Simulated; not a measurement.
# G0W0 on several functionals: WO3 (P4/nmm), part 2 of 2

One-shot GW is not self-consistent; how far does the start matter for WO3 (P4/nmm)?

G0W0 on several functionals, plane waves, PAW. Known limits of the many-body steps: not at the basis limit; no spin-orbit coupling; coarse k mesh.

So far. Step 2 (G0W0 on LDA): The gap on the mesh goes from 0.52 eV to 1.57 eV, a correction of +1.05 eV. Between the two edge states, bare exchange in place of the xc potential would open the gap by 9.71 eV, and correlation takes back 8.66 eV.

The database entry behind the starting cell lists a temperature of 1200 K, so it need not match the best structure at ambient conditions.

In doubt: masses and optical values from hybrid runs of this build are listed as unsure (steps 3, 4), which bears on the screening that GW takes from such a start.

## Step 3: G0W0 on HSE06

The same correction from a different start measures what one shot leaves open.

This step: G0W0 on HSE06, plane waves, PAW.

Contents of input.yaml:

```yaml
crystal:
  lattice:
    - [5.3031, 0.0, 0.0]
    - [0.0, 5.3031, 0.0]
    - [0.0, 0.0, 3.9348]
  atoms:
    - { symbol: W, position: [0.5, 0.0, 0.9336] }
    - { symbol: W, position: [0.0, 0.5, 0.0664] }
    - { symbol: O, position: [0.25, 0.75, 0.0] }
    - { symbol: O, position: [0.75, 0.75, 0.0] }
    - { symbol: O, position: [0.75, 0.25, 0.0] }
    - { symbol: O, position: [0.25, 0.25, 0.0] }
    - { symbol: O, position: [0.5, 0.0, 0.494] }
    - { symbol: O, position: [0.0, 0.5, 0.506] }
kpoints:
  mp_grid: { grid: [4, 4, 4] }
hamiltonian:
  xc: hse06
scf:
  occupations: { method: fixed }
gw:
  n_empty_bands: 993
  ecut_chi: 250.0
  qp_bands: [v2, c2]
  qp_kpoints: band_edges
  screening: { model: contour_deformation }
```

Run with:

```console
dft run input.yaml --threads 3 --pin off --max-ram 64512MiB --backend cuda --events-out ev --progress --plain --runs-dir out --devices 1 --max-vram 24GiB  # rebuilt from the run's record
```

Numbers of over 12 decimals in the logs are rounded to 6 here.

Log:

```text
GPUs: using 1 of 1 available (devices: 1).
[...]
davidson cushion auto → on  (no smearing: the cushion is to keep the highest requested band from converging to the state above it; pin scf.eigensolver.cushion to override)
[...]
GPU FFT provider: cuFFT
GPU libraries: cuBLAS 13.8.1, cuFFT 12.4.0, cuSOLVER 12.3.2
Crystal: 8 atoms, lattice volume = 110.658 Å³
Basis set: ecut = 420 eV, 2141 PW (Γ)
Bands: 40, of which v1, the nominal top of the filled ones, is band 32 counted from 1 (31 counted from 0)
Symmetry: 16 space group operations
[...]
k-points: 18 of 64
[...]
GPU buffer pool allocated for 34992 grid points (all kernels)
[...]
SCF iter   1: F=—  HF=-24176.694893 eV  |F-HF|=—  |Δ(HF+E_count)|=         —  Δρ=5.78e-3  dr2=4.21e-2  ethr=1.77e-3  ⟨swp⟩=6.3  Hψ=3182  notcnv=0
[...]
SCF iter   5: F=-24176.689421 eV  HF=-24176.689423 eV  |F-HF|=2.15e-6  |Δ(HF+E_count)|=   7.88e-5  Δρ=2.10e-4  dr2=2.77e-5  ethr=8.88e-7  ⟨swp⟩=3.0  Hψ=1695  notcnv=0
SCF 1 stopped early in 5 iterations: F = -24176.689421 eV  dr2 = 2.77e-5
[...]
GPU FFT provider: cuFFT
GPU libraries: cuBLAS 13.8.1, cuFFT 12.4.0, cuSOLVER 12.3.2
[...]
GPU buffer pool allocated for 34992 grid points (all kernels)
[...]
Free energy (F): -24176.465120 eV
Frozen-core exchange: fock
[...]
Internal energy: -24176.465120 eV  (E = F + TS)
E sigma→0 (E₀):  -24176.465120 eV
Fermi energy:    5.151105 eV
[...]
--- Band table (eV; the first three rows and the last of 18) ---
  k-point 0: bands = [... 28 lower, 3.7972, 3.9482, 3.9482, 5.1437, 6.8996, 7.9728, 7.9728, 11.4603]
  k-point 1: bands = [... 28 lower, 3.9023, 4.0880, 4.0880, 5.1477, 6.9087, 9.2508, 9.2508, 11.9831]
  k-point 2: bands = [... 28 lower, 3.9322, 4.7444, 4.7444, 5.1511, 6.9169, 10.4538, 10.4538, 12.0945]
  k-point 17: bands = [... 28 lower, 3.1302, 3.1302, 4.7092, 4.7092, 10.4862, 10.4862, 10.6933, 10.6933]
  guard bands above this table: 4 of the run's 40 bands. The solve was not asked for them (output.publish_guard_bands: true or output.eigenvalues: true publishes all)
[...]
0    31      3.9482   -25.9844     3.8310   -22.1796  0.7423     3.9743     3.9743  root
     0    32      5.1437   -26.5001     3.9833   -22.6067  0.7415     5.2335     5.2337  root
     0    33      6.8996   -15.0218    -4.2348   -19.4717  0.8104     7.1152     7.1148  root
     0    34      7.9728   -15.1490    -4.0987   -19.6127  0.8027     8.3392     8.3379  root
     1    31      4.0880   -25.6858     3.9119   -21.7744  0.7400     4.0885     4.0885  root
     1    32      5.1477   -26.5114     3.9861   -22.6156  0.7415     5.2378     5.2380  root
     1    33      6.9087   -15.0102    -4.2417   -19.4664  0.8103     7.1236     7.1232  root
     1    34      9.2508   -16.1052    -4.2506   -20.7652  0.7873     9.6623     9.6602  root
[...]
17    31      4.7092   -26.3371     3.9061   -22.4382  0.7447     4.7165     4.7165  root
    17    32      4.7092   -26.3371     3.9061   -22.4382  0.7447     4.7165     4.7165  root
    17    33     10.4862   -16.8339    -4.5987   -21.8654  0.7695    10.9220    10.9190  root
    17    34     10.4862   -16.8339    -4.5987   -21.8654  0.7695    10.9220    10.9190  root
```

Wall time 4.4 min (1 × NVIDIA H100 80GB HBM3 (shared by 3 runs) with 3 threads of AMD EPYC 7R13 (Zen 3), shared host); peak memory 4.8 GiB; 6.7 min of CPU time.

This step gave:

| Quantity | Value |
| --- | --- |
| bands summed | 1025 |
| RPA ε∞ on this mesh (eigenvalues) | 3.665, 5.299, 5.299 |
| plane waves in the screening matrix | 979 |
| q-points in the mesh | 64 |
| G0W0 gap on the mesh | 1.872 eV |
| k of the valence top | 0, 0, -0.5 |
| k of the conduction bottom | 0, 0, 0 |
| starting gap on the mesh | 1.749 eV |
| Z at the valence top | 0.7415 |
| Z at the conduction bottom | 0.8104 |
| least direct G0W0 gap on the computed points | 1.881 eV |

Against the run with 4×4×4 mesh, 993 empty bands, screening to 250 eV on LDA, the gap moves by +0.30 eV, while the start moved by +1.23 eV.

## Step 4: G0W0 on PBE0

This step: G0W0 on PBE0, plane waves, PAW.

input.yaml: that of step 3 with these lines changed.

```diff
@@ -17,3 +17,3 @@
 hamiltonian:
-  xc: hse06
+  xc: pbe0
 scf:
```

Log:

```text
GPUs: using 1 of 1 available (devices: 1).
[...]
GPU FFT provider: cuFFT
GPU libraries: cuBLAS 13.8.1, cuFFT 12.4.0, cuSOLVER 12.3.2
Crystal: 8 atoms, lattice volume = 110.658 Å³
Basis set: ecut = 420 eV, 2141 PW (Γ)
Bands: 40, of which v1, the nominal top of the filled ones, is band 32 counted from 1 (31 counted from 0)
Symmetry: 16 space group operations
[...]
k-points: 18 of 64
[...]
1    33      7.2440   -14.9747    -4.1534   -19.0865  0.8232     7.2025     7.2024  root
     1    34      9.6243   -16.0742    -4.1378   -20.3532  0.8023     9.7656     9.7653  root
[...]
17    31      4.3165   -26.3446     3.7540   -22.8458  0.7611     4.5709     4.5717  root
    17    32      4.3165   -26.3446     3.7540   -22.8458  0.7611     4.5709     4.5717  root
    17    33     10.8754   -16.8142    -4.4573   -21.4441  0.7867    11.0484    11.0480  root
    17    34     10.8754   -16.8142    -4.4573   -21.4441  0.7867    11.0484    11.0480  root
[key lines of the parts left out:]
Free energy (F): -24172.032163 eV
Fermi energy:    4.757122 eV
```

Elapsed: 4 min, on 1 × NVIDIA H100 80GB HBM3 (shared by 3 runs) with 3 threads; peak memory 4.8 GiB.

This step gave:

```
bands summed                                 : 1025
RPA ε∞ on this mesh (eigenvalues)            : 3.463, 4.735, 4.735
plane waves in the screening matrix          : 979
G0W0 gap on the mesh                         : 2.092 eV
k of the valence top                         : 0, 0, -0.5
k of the conduction bottom                   : 0, 0, 0
starting gap on the mesh                     : 2.477 eV
least direct G0W0 gap on the computed points : 2.101 eV
```

Against the run with 4×4×4 mesh, 993 empty bands, screening to 250 eV on HSE06, the gap moves by +0.22 eV, while the start moved by +0.73 eV.

## Step 5: The starts together

All on the 4×4×4 mesh with 993 empty bands and screening to 250 eV. Times are wall times on 1 × NVIDIA H100 80GB HBM3 (shared by 3 runs) with 3 threads of AMD EPYC 7R13 (Zen 3), shared host, good to a factor of about two.

```tsv
start	starting gap (eV)	shift (eV)	G0W0 gap (eV)	RPA ε∞ (harmonic mean)	Z (valence, conduction)	time
LDA	0.52	+1.05	1.57	6.94	0.69, 0.77	86 s
HSE06	1.75	+0.12	1.87	4.61	0.74, 0.81	4.4 min
PBE0	2.48	−0.39	2.09	4.22	0.76, 0.82	4 min
```

The parts of the quasiparticle energy at the two band edges (eV; QP = start + Σx + Σc − Vxc):

```tsv
run	edge	start	Σx	Σc	Vxc	Z	QP
LDA	valence top	5.83	-26.37	4.34	-21.66	0.69	5.45
LDA	conduction bottom	6.34	-15.50	-4.32	-20.50	0.77	7.02
HSE06	valence top	5.15	-26.52	3.99	-22.63	0.74	5.24
HSE06	conduction bottom	6.90	-15.02	-4.23	-19.47	0.81	7.11
PBE0	valence top	4.76	-26.53	3.84	-23.04	0.76	5.10
PBE0	conduction bottom	7.23	-14.99	-4.15	-19.09	0.82	7.19
```

For a hybrid start, Vxc holds its share of exact exchange.

## Step 6: Outcome

- G0W0@LDA: 1.57 eV (start 0.52 eV)
- G0W0@HSE06: 1.87 eV (start 1.75 eV)
- G0W0@PBE0: 2.09 eV (start 2.48 eV)
- known limits: not at the basis limit; no spin-orbit coupling; coarse k mesh

The starting gaps span 1.96 eV and the G0W0 gaps 0.52 eV. Between LDA and PBE0, 0.52 eV of the 1.96 eV survives, 27 %. PBE0 screens less than LDA (ε∞ 4.22 against 6.94). Of the 0.52 eV by which its G0W0 gap is higher, the correlation part gives +0.67 eV, and exchange with the one-particle terms, which follow the orbitals, −0.15 eV. On PBE0 the correction is negative: that start lies above its own G0W0 value. The smallest correction, +0.12 eV, is on HSE06, the start nearest to reproducing itself. Bands and cutoff are finite, so the gap is not at the basis limit. The miss can reach some tenths of an eV and take either sign; the mesh is an error of its own. The 4×4×4 mesh is coarse for this cell (its supercell is 16 Å along the shortest edge). The RPA ε∞ on it, from the LDA start, is 4.64 and 9.22; such meshes misread the long-range screening, most where the gap is narrow. The program warns that the mesh is coarse for exact exchange, which bears on the hybrid start's gap. The many-body steps are scalar-relativistic: spin-orbit coupling is not in them.

[Paths, hosts, dates, memory and timing lines, banners, echoed tables and standing remarks are left out of the program output.]

[Logs are printed without paths, hosts, clocks, repeated set-up lines and the standing remarks that a program may print on its own settings, such as how far it seeks lower states.]

[Runs of the session that timed out or met a known fault of the program may be left out.]

[Cells called generated may have been cut or substituted from an entry of the Crystallography Open Database or the Materials Project.]

[Hosts, paths, dates, database ids (printed as entryN), source tags and the programs' standing remarks are cut or masked in the printed files.]
